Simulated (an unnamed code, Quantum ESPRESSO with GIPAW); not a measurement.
# What 17O and 87Sr NMR sees in a model substituted crystal

The structure was built from a prototype and need not be the compound's stable phase.

The model is Pb3SrH16O12, made from SrH4O3: 3 of 4 Sr replaced by Pb at random, relaxed by DFT.

| atom | surroundings | further | mean bond (Å) |
| --- | --- | --- | --- |
| Sr4 | Sr[8] | nearest cations 4 Pb | 2.659 |
| O21 (×2) | O bound to HPb3Sr | - | 2.350 |
| O23 (×2) | O bound to HPb3Sr | - | 2.350 |
| O25 (×2) | O bound to HPb2 | - | 2.203 |
| O27 (×2) | O bound to HPbSr | - | 2.154 |
| O29 | O bound to H2Pb2 | - | 1.840 |
| O30 | O bound to H2PbSr | - | 1.851 |
| O31 | O bound to H2PbSr | - | 1.828 |
| O32 | O bound to H2Pb2 | - | 1.879 |

Q: Estimate the NMR parameters of these atoms (PBE; GIPAW shieldings, PAW field gradients).

σ_iso holds no macroscopic shape term. C_Q is for 17O and 87Sr.

| atom | σ_iso (ppm) | span (ppm) | C_Q (MHz) | η_Q |
| --- | --- | --- | --- | --- |
| Sr4 | 2886 | 53 | 38.0 | 0.05 |
| O21 (×2) | 157.3 | 119.7 | -6.67 | 0.21 |
| O23 (×2) | 140.7 | 115.7 | -6.95 | 0.27 |
| O25 (×2) | 164.0 | 86.3 | -7.46 | 0.14 |
| O27 (×2) | 157.9 | 105.8 | -7.78 | 0.11 |
| O29 | 173.1 | 36.4 | 5.62 | 0.73 |
| O30 | 194.1 | 22.9 | 6.40 | 0.76 |
| O31 | 178.3 | 25.0 | 6.15 | 0.75 |
| O32 | 176.8 | 21.2 | 6.37 | 0.75 |

This is a single arrangement with periodic repeats, not an average over the disorder. In tests on four oxide crystals this set-up gave field gradients 4 to 9 % above those of a second PAW code at oxygen, and 6 % below at Al in corundum. Spin-orbit coupling is missing, which matters for the heavy atoms and their light neighbours. Semilocal functionals place the empty d states of Sr too low, which deshields neighbouring O and F too much. The k mesh (2×2×2, shifted) is coarse and was not converged for this cell.

Simulated data, not a measurement (program: the unnamed code and Quantum ESPRESSO with GIPAW).

Wall times in the study that this comes from, which may hold more runs than are used here (PBE, SrH16Pb3O12, 32 atoms), on shared hosts:

| program | run | k-mesh | cutoff | hardware | wall time |
| --- | --- | --- | --- | --- | --- |
| unnamed code | SCF and fields at the nuclei | 3×3×3 | 420 eV | 4 threads of Arm Neoverse V1 | 29 s |

Each time is that of one step. Some steps read the files of earlier runs, which need not all be listed here.

[Hosts, paths, dates, database ids (printed as entryN), source tags and the programs' standing remarks are cut or masked in the printed files.]

[Where a shifted k mesh is named, it is that of the shielding runs; field gradients and relaxations by the unnamed code can have run on the unshifted mesh.]

[This study's Quantum ESPRESSO runs used a patched development version (8.0dev).]
